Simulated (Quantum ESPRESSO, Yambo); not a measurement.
# PbO (P4/nmm): Bethe-Salpeter spectra with Yambo, part 3 of 5

Aim: the absorption spectrum of PbO (P4/nmm) with electron-hole interaction, and what each part of the kernel does.

Quantum ESPRESSO 7.5 and Yambo 5.3.0; PBE and many-body steps on it, plane waves. Known limits of the many-body steps: not at the basis limit; no spin-orbit coupling; coarse k mesh; bindings not settled in the k mesh.

So far. Step 8 (Triplet (no exchange term)): The lowest triplet lies at 1.711 eV; without spin-orbit coupling triplets are dark, so no spectrum is read. Step 9 (Empty states on the mesh, 4×4×4 mesh, 46 bands): On this mesh the gap is 1.140 eV.

The database entry behind the starting cell differs from later determinations by our own check (c about 1 % long), so it need not match the best structure at ambient conditions.

**11. k mesh (4×4×4)**

This step: Bethe-Salpeter equation on PBE with a scissors shift, plane waves, norm-conserving pseudopotentials.

The input, bse6.in:

```
optics
bss
bse
em1s
dipoles
rim_cut
RandQpts= 1000000
RandGvec= 1 RL
Chimod= "HARTREE"
BSKmod= "SEX"
BSEmod= "resonant"
BSSmod= "d"
BSENGexx= 20 Ry
BSENGBlk= 4 Ry
% BSEQptR
 1 | 1 |
%
% BSEBands
 25 | 32 |
%
% BEnRange
 0 | 4 | eV
%
% BDmRange
 0.1 | 0.1 | eV
%
BEnSteps= 81
% BLongDir
 1 | 0 | 0 |
%
% BndsRnXs
 9 | 46 |
%
NGsBlkXs= 4 Ry
% LongDrXs
 1 | 1 | 1 |
%
% KfnQP_E
 -0.044 | 1.0 | 1.0 |
%
WRbsWF
FFTGvecs= 34 Ry
```

Command:

```
> OMP_NUM_THREADS=1 mpirun -n 4 yambo -F bse6.in -J bse6 -C bse6 > bse6.log
```

Log:

```text
 Yambo, version 5.3.0

 [02] CORE Variables Setup
 =========================

  [... cell, symmetries and grids as in the set-up ...]

  [02.05] Energies & Occupations
  ==============================

  [X] === General ===
  [X] Electronic Temperature                        :  0.000000  0.000000 [eV K]
  [X] Bosonic    Temperature                        :  0.000000  0.000000 [eV K]
  [X] Finite Temperature mode                       : no
  [X] El. density                                   :  0.70435E+24 [cm-3]
  [X] Fermi Level                                   :  10.49034 [eV]

  [X] === Gaps and Widths ===
  [X] Conduction Band Min                           :  1.140379 [eV]
  [X] Valence Band Max                              :  0.000000 [eV]
  [X] Filled Bands                                  :  28
  [X] Empty Bands                                   :   29   46
  [X] Direct Gap                                    :  2.139783 [eV]
  [X] Direct Gap localized at k                     :  16
  [X] Indirect Gap                                  :  1.140379 [eV]
  [X] Indirect Gap between kpts                     :   1  16
  [X] Last valence band width                       :  1.733880 [eV]
  [X] 1st conduction band width                     :  2.397823 [eV]

 [03] Transferred momenta grid and indexing
 ==========================================

 [BZ sampling] Q-grid is User defined and/or read from the database

 IBZ Q-points                                      :  18
 BZ  Q-points                                      :   64

 K/Q-points units:
 rlu = crystal or reduced units; cc = cartesian coordinates; iku = interal k-units

 Q [ 1]         [rlu]:  0.000000  0.000000  0.000000
 Q [ 2]         [rlu]:  0.000000  0.000000  0.250000
[...]
X matrix size                                    :   91
  X band range                                     :    9   46
  X e/h energy range                               : -1.000000 -1.000000 [eV]
  X Time ordering                                  : T
  X Hxc Kernel                                     : HARTREE
  X Drude frequency                                :  0.000000  0.000000
  X poles                                          :  100.0000 [o/o]
  RL vectors in the sum                            :  1805
  [r,Vnl] included                                 : yes
  Field direction                                  :  0.577350E-5  0.577350E-5  0.577350E-5
  BZ energy Double Grid                            : no
  BZ energy DbGd points                            : 0
  BZ Q point size factor                           : -1.000000
  X Optical Averaged directions                    : none

 [08] Bethe Salpeter Equation driver
 ===================================

  [08.01] Bethe Salpeter Equation @q1
  ===================================

   [08.01.01] Transition pre-analysis @q1
   ======================================

   [08.01.02] Transition Groups build-up @q1
   =========================================

   [BSK] Transition groups (total):   36
   [BSK] Size (resonant):  1024
   [BSK]         (total):  1024
   [BSK] N. of matrices :  1

   [08.01.03] Loading Dipoles @q1
   ==============================

   [08.01.04] Independent Particles properties @q1
   ===============================================

   ==========================================================

   [BSE] Exchange components :   837
   [BSE] Correlation components :    91   343

    [08.01.05.01] Screened interaction header I/O
    =============================================

    [08.01.05.02] Main kernel loop
    ==============================

    [08.01.05.03] Wave-Function Phases
    ==================================

    [BSE] WF phases found       :  31.55382 [o/o]

   [08.01.06] BSE solver(s) @q1
   ============================

   [08.01.07] Diago Solver @q1
   ===========================

 [11] Game Over & Game summary
```

This step gave:

- transitions in the window: 1024
- direct gap of the transition levels: 2.096 eV
- lowest state: 1.775 eV
- first strong exciton (over a fiftieth of the strongest listed): 1.775 eV
- binding of the lowest state below the direct gap: 0.3205 eV
- Coulomb term of one mesh cell: 0.3710 eV

The binding is 0.86 times the screened Coulomb term of one mesh cell (0.37 eV), so it is not shown settled.

The lowest state lies at 1.775 eV, 0.321 eV under the direct gap.

**12. Triplet (no exchange term)**

bse7.in, as its differences from bse6.in of step 11:

```diff
@@ -12,3 +12,3 @@
 BSSmod= "d"
-BSENGexx= 20 Ry
+BSENGexx= 1 RL
 BSENGBlk= 4 Ry
```

Command:

```
> OMP_NUM_THREADS=1 mpirun -n 4 yambo -F bse7.in -J bse7,bse6_W -C bse7 > bse7.log
```

Log:

```text
 Yambo, version 5.3.0

 [02] CORE Variables Setup
 =========================

  [... cell, symmetries and grids as in the set-up ...]

  [02.05] Energies & Occupations
  ==============================

  [X] === General ===
  [X] Electronic Temperature                        :  0.000000  0.000000 [eV K]
  [X] Bosonic    Temperature                        :  0.000000  0.000000 [eV K]
  [X] Finite Temperature mode                       : no
  [X] El. density                                   :  0.70435E+24 [cm-3]
[...]
[06] Dipoles
 ============

  [06.01] Setup: observables and procedures
  =========================================

  [WARNING] [r,Vnl^pseudo] included in position and velocity dipoles.

  [WARNING] In case H contains other non local terms, these are neglected

 [07] Static Dielectric Matrix
 =============================

    [08.01.05.02] Main kernel loop
    ==============================

    [08.01.05.03] Wave-Function Phases
    ==================================

    [BSE] WF phases found       :  31.55382 [o/o]

   [08.01.06] BSE solver(s) @q1
   ============================

   [08.01.07] Diago Solver @q1
   ===========================

 [11] Game Over & Game summary
```

The lowest triplet lies at 1.768 eV; without spin-orbit coupling triplets are dark, so no spectrum is read.

**13. Empty states on the mesh, 6×6×4 mesh, 46 bands**

This step: Quantum ESPRESSO 7.5; DFT, PBE, plane waves, norm-conserving pseudopotentials.

The input, pw.in:

```
&control
  calculation = 'nscf'
  prefix = 'x'
  outdir = 'o'
  pseudo_dir = 'pseudo'
/
&system
  ibrav = 0
  nat = 4
  ntyp = 2
  ecutwfc = 76.0
  nbnd = 46
  force_symmorphic = .true.
/
&electrons
  conv_thr = 1e-9
  electron_maxstep = 80
  diago_full_acc = .true.
  diago_thr_init = 5e-6
/
ATOMIC_SPECIES
  Pb 207.2 Pb.upf
  O 15.999 O.upf
CELL_PARAMETERS angstrom
  3.9600000000 0.0000000000 0.0000000000
  0.0000000000 3.9600000000 0.0000000000
  0.0000000000 0.0000000000 5.0700000000
ATOMIC_POSITIONS crystal
  Pb 0.0000000000 0.5000000000 0.2385140000
  Pb 0.5000000000 0.0000000000 0.7614860000
  O 0.0000000000 0.0000000000 0.0000000000
  O 0.5000000000 0.5000000000 0.0000000000
K_POINTS automatic
  6 6 4 0 0 0
```

Command:

```
> OMP_NUM_THREADS=1 mpirun -n 4 pw.x -nk 4 -in pw.in > pw.out
```

Log:

```text
[banner, memory and clock lines left out]
Program PWSCF v.7.5 starts

     Atomic positions and unit cell read from directory:
     o/x.save/

     Message from routine setup:
     using ibrav=0 with symmetry is DISCOURAGED, use correct ibrav instead

     G-vector sticks info

     bravais-lattice index     =            0
     lattice parameter (alat)  =       7.4833  a.u.
     unit-cell volume          =     536.5311 (a.u.)^3
     number of atoms/cell      =            4
     number of atomic types    =            2
     number of electrons       =        56.00
[...]
25.2998  25.3050  26.5631  26.5710  26.5710  27.2027

          k = 0.0000 0.0000-0.3905 (  6026 PWs)   bands (ev):

  -128.2831-128.2829 -69.9772 -69.9772 -69.9770 -69.9770 -69.9733 -69.9730
[...]
8.7279   8.8571   8.8571   9.4097  12.5985  14.4710  14.4710  14.8306
    19.1286  19.1286  19.2239  19.3177  22.7410  24.3967  24.6591  25.2724
    25.2724  25.6414  26.2354  26.2354  26.3107  28.3740

          k = 0.0000 0.1667 0.0000 (  6013 PWs)   bands (ev):

     [... further k-points ...]

     highest occupied, lowest unoccupied level (ev):    10.4903   11.6307

     XML data file, pseudopotentials, collected wavefunctions
```

Wall time 13 s (4 MPI ranks); peak memory 0.32 GiB; 51 s of CPU time.

Numbers from this step:

```yaml
gap: 1.140 eV
k_of_the_valence_top: 0, 0, 0
k_of_the_conduction_bottom: -0.5, -0.5, 0
least_direct_gap: 2.140 eV
k_points_computed: 30
lowest_point_of_the_top_converged_band_above_the_valence_top: 16.71 eV
```

On this mesh the gap is 1.140 eV.

**14. Conversion and set-up**

This step: Yambo 5.3.0; conversion and set-up on PBE, plane waves, norm-conserving pseudopotentials.

Command:

```
> (cd o/x.save; p2y > p2y.log; mv SAVE ../..); yambo > setup.log
```

Log:

```text
 Yambo, version 5.3.0

 [02] CORE Variables Setup
 =========================

  [02.01] Unit cells
  ==================

  Cell kind             :  Unknown
  Atoms in the cell     :  Pb  O
  number of Pb atoms    :  2
  number of O  atoms    :  2

  List of atomic masses
  Mass of Pb    :  207.2000
  Mass of O     :  15.99900

  List of atomic coordinates    : [cc]
  Pb1       :  0.000000  3.741658  2.285182  order 1
  Pb2       :  3.741658  0.000000  7.295730  order 2
  O1       :  0.000000  0.000000  0.000000  order 3
  O2       :  3.741658  3.741658  0.000000  order 4

[...]
K/Q-points units:
 rlu = crystal or reduced units; cc = cartesian coordinates; iku = interal k-units

 Q [ 1]         [rlu]:  0.000000  0.000000  0.000000
 Q [ 2]         [rlu]:  0.000000  0.000000  0.250000
 Q [ 3]         [rlu]:  0.000000  0.000000 -0.500000
[...]
Q [ 8]         [rlu]:  0.000000  0.333333  0.250000
 Q [ 9]         [rlu]:  0.000000  0.333333 -0.500000
 Q [10]         [rlu]:  0.000000 -0.500000  0.000000
     [... 18 further rows ...]
 Q [29]         [rlu]: -0.500000 -0.500000  0.250000
 Q [30]         [rlu]: -0.500000 -0.500000 -0.500000

  [03.01] X indexes
  =================

   [03.01.01] Sigma indexes
   ========================

 [06] Game Over & Game summary
```

**15. k mesh (6×6×4)**

This step: Bethe-Salpeter equation on PBE with a scissors shift, plane waves, norm-conserving pseudopotentials.

bse9.in, as its differences from bse7.in of step 12:

```diff
@@ -12,3 +12,3 @@
 BSSmod= "d"
-BSENGexx= 1 RL
+BSENGexx= 20 Ry
 BSENGBlk= 4 Ry
```

Command:

```
> OMP_NUM_THREADS=1 mpirun -n 4 yambo -F bse9.in -J bse9 -C bse9 > bse9.log
```

Log:

```text
 Yambo, version 5.3.0

 [02] CORE Variables Setup
 =========================

  [... cell, symmetries and grids as in the set-up ...]

  [02.05] Energies & Occupations
  ==============================

  [X] === General ===
  [X] Electronic Temperature                        :  0.000000  0.000000 [eV K]
  [X] Bosonic    Temperature                        :  0.000000  0.000000 [eV K]
  [X] Finite Temperature mode                       : no
  [X] El. density                                   :  0.70435E+24 [cm-3]
[...]
[08.01.04] Independent Particles properties @q1
   ===============================================

   ==========================================================

   [BSE] Exchange components :   837
   [BSE] Correlation components :    91   343

    [08.01.05.01] Screened interaction header I/O
    =============================================

    [08.01.05.02] Main kernel loop
    ==============================

    [08.01.05.03] Wave-Function Phases
    ==================================

    [BSE] WF phases found       :  38.93229 [o/o]

   [08.01.06] BSE solver(s) @q1
   ============================

   [08.01.07] Diago Solver @q1
   ===========================

 [11] Game Over & Game summary
```

Numbers from this step:

- transitions in the window: 2304
- direct gap of the transition levels: 2.096 eV
- lowest state: 1.841 eV
- first strong exciton (over a fiftieth of the strongest listed): 1.841 eV
- binding of the lowest state below the direct gap: 0.2546 eV
- Coulomb term of one mesh cell: 0.2916 eV

The binding is 0.87 times the screened Coulomb term of one mesh cell (0.29 eV), so it is not shown settled.

The lowest state lies at 1.841 eV, 0.255 eV under the direct gap.

Field along x; broadening 0.1 eV; transition window only. Limits: finite bands, cutoff and mesh; no spin-orbit coupling; exciton not shown settled in the k mesh. The ε₂ by photon energy; read off at these points:

| photon energy (eV) | BSE | no electron-hole interaction |
| --- | --- | --- |
| 0.00 | 0.0864 | 0.0583 |
| 0.10 | 0.0921 | 0.0614 |
| 0.20 | 0.0984 | 0.0648 |
| 0.30 | 0.106 | 0.0686 |
| 0.45 | 0.118 | 0.0749 |
| 0.55 | 0.128 | 0.0797 |
| 0.65 | 0.139 | 0.0850 |
| 0.75 | 0.151 | 0.0910 |
| 0.85 | 0.166 | 0.0977 |
| 0.95 | 0.184 | 0.105 |
| 1.10 | 0.219 | 0.119 |
| 1.20 | 0.249 | 0.130 |
| 1.30 | 0.290 | 0.143 |
| 1.40 | 0.348 | 0.160 |
| 1.50 | 0.440 | 0.181 |
| 1.60 | 0.615 | 0.210 |
| 1.75 | 1.49 | 0.283 |
| 1.85 | 2.47 | 0.386 |
| 1.95 | 1.49 | 0.637 |
| 2.05 | 1.07 | 1.31 |
| 2.15 | 1.08 | 1.28 |
| 2.25 | 1.32 | 0.731 |
| 2.40 | 2.37 | 0.600 |
| 2.50 | 4.56 | 0.684 |
| 2.60 | 8.82 | 0.894 |
| 2.70 | 7.97 | 1.39 |
| 2.80 | 9.51 | 2.69 |
| 2.90 | 12.4 | 3.81 |
| 3.05 | 14.4 | 4.12 |
| 3.15 | 18.2 | 5.34 |
| 3.25 | 18.1 | 5.10 |
| 3.35 | 21.0 | 5.05 |
| 3.40 | 21.2 | 6.03 |
| 3.45 | 18.9 | 6.99 |
| 3.55 | 12.8 | 9.92 |
| 3.70 | 11.6 | 15.8 |
| 3.80 | 10.3 | 15.2 |
| 3.90 | 9.51 | 12.9 |
| 4.00 | 7.92 | 12.6 |

**16. Triplet (no exchange term)**

bse10.in, as its differences from bse9.in of step 15:

```diff
@@ -12,3 +12,3 @@
 BSSmod= "d"
-BSENGexx= 20 Ry
+BSENGexx= 1 RL
 BSENGBlk= 4 Ry
```

Command:

```
> OMP_NUM_THREADS=1 mpirun -n 4 yambo -F bse10.in -J bse10,bse9_W -C bse10 > bse10.log
```

Log:

```text
 Yambo, version 5.3.0

 [02] CORE Variables Setup
 =========================

  [... cell, symmetries and grids as in the set-up ...]

  [02.05] Energies & Occupations
  ==============================

  [X] === General ===
  [X] Electronic Temperature                        :  0.000000  0.000000 [eV K]
  [X] Bosonic    Temperature                        :  0.000000  0.000000 [eV K]
  [X] Finite Temperature mode                       : no
  [X] El. density                                   :  0.70435E+24 [cm-3]
[...]
[06] Dipoles
 ============

  [06.01] Setup: observables and procedures
  =========================================

  [WARNING] [r,Vnl^pseudo] included in position and velocity dipoles.

  [WARNING] In case H contains other non local terms, these are neglected

 [07] Static Dielectric Matrix
 =============================

    [08.01.05.02] Main kernel loop
    ==============================

    [08.01.05.03] Wave-Function Phases
    ==================================

    [BSE] WF phases found       :  38.93229 [o/o]

   [08.01.06] BSE solver(s) @q1
   ============================

   [08.01.07] Diago Solver @q1
   ===========================

 [11] Game Over & Game summary
```

The lowest triplet lies at 1.838 eV; without spin-orbit coupling triplets are dark, so no spectrum is read.

**17. Empty states on the mesh, 6×6×6 mesh, 46 bands**

This step: Quantum ESPRESSO 7.5; DFT, PBE, plane waves, norm-conserving pseudopotentials.

Changes to pw.in since step 13:

```diff
@@ -33,2 +33,2 @@
 K_POINTS automatic
-  6 6 4 0 0 0
+  6 6 6 0 0 0
```

Command:

```
> OMP_NUM_THREADS=1 mpirun -n 4 pw.x -nk 4 -in pw.in > pw.out
```

Log:

```text
[banner, memory and clock lines left out]
Program PWSCF v.7.5 starts

     Atomic positions and unit cell read from directory:
     o/x.save/

     Message from routine setup:
     using ibrav=0 with symmetry is DISCOURAGED, use correct ibrav instead

     G-vector sticks info

     bravais-lattice index     =            0
     lattice parameter (alat)  =       7.4833  a.u.
     unit-cell volume          =     536.5311 (a.u.)^3
     number of atoms/cell      =            4
     number of atomic types    =            2
     number of electrons       =        56.00
[...]
25.7884  26.0907  26.6083  26.6083  26.6974  27.0533

          k = 0.0000 0.0000 0.2604 (  6022 PWs)   bands (ev):

  -128.2830-128.2830 -69.9773 -69.9773 -69.9770 -69.9770 -69.9734 -69.9729
[...]
8.7363   8.8653   8.8653   9.7774  12.5894  14.7229  14.7229  15.1858
    18.6458  18.7448  18.7448  19.0251  23.5647  24.3803  24.6244  24.8461
    25.2514  25.2514  26.4350  26.4490  26.4490  27.4450

          k = 0.0000 0.0000-0.3905 (  6026 PWs)   bands (ev):

     [... further k-points ...]

     highest occupied, lowest unoccupied level (ev):    10.4903   11.6307

     XML data file, pseudopotentials, collected wavefunctions
```

Run time: 16 s. Hardware: 4 MPI ranks; peak memory 0.33 GiB.

This step gave:

- gap: 1.140 eV
- k of the valence top: 0, 0, 0
- k of the conduction bottom: -0.5, -0.5, 0
- least direct gap: 2.140 eV
- k points computed: 40
- lowest point of the top converged band, above the valence top: 16.56 eV

On this mesh the gap is 1.140 eV.

**18. Conversion and set-up**

This step: Yambo 5.3.0; conversion and set-up on PBE, plane waves, norm-conserving pseudopotentials.

Command:

```
> (cd o/x.save; p2y > p2y.log; mv SAVE ../..); yambo > setup.log
```

Log:

```text
 Yambo, version 5.3.0

 [02] CORE Variables Setup
 =========================

  [02.01] Unit cells
  ==================

  Cell kind             :  Unknown
  Atoms in the cell     :  Pb  O
  number of Pb atoms    :  2
  number of O  atoms    :  2

  List of atomic masses
  Mass of Pb    :  207.2000
  Mass of O     :  15.99900

  List of atomic coordinates    : [cc]
  Pb1       :  0.000000  3.741658  2.285182  order 1
  Pb2       :  3.741658  0.000000  7.295730  order 2
  O1       :  0.000000  0.000000  0.000000  order 3
  O2       :  3.741658  3.741658  0.000000  order 4

[...]
K/Q-points units:
 rlu = crystal or reduced units; cc = cartesian coordinates; iku = interal k-units

 Q [ 1]         [rlu]:  0.000000  0.000000  0.000000
 Q [ 2]         [rlu]:  0.000000  0.000000  0.166667
 Q [ 3]         [rlu]:  0.000000  0.000000  0.333333
[...]
Q [ 8]         [rlu]:  0.000000  0.166667 -0.500000
 Q [ 9]         [rlu]:  0.000000  0.333333  0.000000
 Q [10]         [rlu]:  0.000000  0.333333  0.166667
     [... 28 further rows ...]
 Q [39]         [rlu]: -0.500000 -0.500000  0.333333
 Q [40]         [rlu]: -0.500000 -0.500000 -0.500000

  [03.01] X indexes
  =================

   [03.01.01] Sigma indexes
   ========================

 [06] Game Over & Game summary
```

**19. k mesh (6×6×6)**

This step: Bethe-Salpeter equation on PBE with a scissors shift, plane waves, norm-conserving pseudopotentials.

bse12.in, as its differences from bse10.in of step 16:

```diff
@@ -12,3 +12,3 @@
 BSSmod= "d"
-BSENGexx= 1 RL
+BSENGexx= 20 Ry
 BSENGBlk= 4 Ry
```

Command:

```
> OMP_NUM_THREADS=1 mpirun -n 4 yambo -F bse12.in -J bse12 -C bse12 > bse12.log
```

Log:

```text
 Yambo, version 5.3.0

 [02] CORE Variables Setup
 =========================

  [... cell, symmetries and grids as in the set-up ...]

  [02.05] Energies & Occupations
  ==============================

  [X] === General ===
  [X] Electronic Temperature                        :  0.000000  0.000000 [eV K]
  [X] Bosonic    Temperature                        :  0.000000  0.000000 [eV K]
  [X] Finite Temperature mode                       : no
  [X] El. density                                   :  0.70435E+24 [cm-3]
[...]
[08.01.04] Independent Particles properties @q1
   ===============================================

   ==========================================================

   [BSE] Exchange components :   837
   [BSE] Correlation components :    91   343

    [08.01.05.01] Screened interaction header I/O
    =============================================

    [08.01.05.02] Main kernel loop
    ==============================

    [08.01.05.03] Wave-Function Phases
    ==================================

    [BSE] WF phases found       :  42.79297 [o/o]

   [08.01.06] BSE solver(s) @q1
   ============================

   [08.01.07] Diago Solver @q1
   ===========================

 [11] Game Over & Game summary
```

This step gave:

| Property | Result |
| --- | --- |
| transitions in the window | 3456 |
| direct gap of the transition levels | 2.096 eV |
| lowest state | 1.868 eV |
| first strong exciton (over a fiftieth of the strongest listed) | 1.868 eV |
| binding of the lowest state below the direct gap | 0.2278 eV |
| Coulomb term of one mesh cell | 0.2549 eV |

The binding is 0.89 times the screened Coulomb term of one mesh cell (0.25 eV), so it is not shown settled.

The lowest state lies at 1.868 eV, 0.228 eV under the direct gap.

(Part 3 of 5 ends here.)

[Paths, hosts, dates, memory and timing lines, banners, echoed tables and standing remarks are left out of the program output.]

[Logs are printed without paths, hosts, clocks, repeated set-up lines and the standing remarks that a program may print on its own settings, such as how far it seeks lower states.]

[Runs of the session that timed out or met a known fault of the program may be left out.]

[Hosts, paths, dates, database ids (printed as entryN), source tags and the programs' standing remarks are cut or masked in the printed files.]
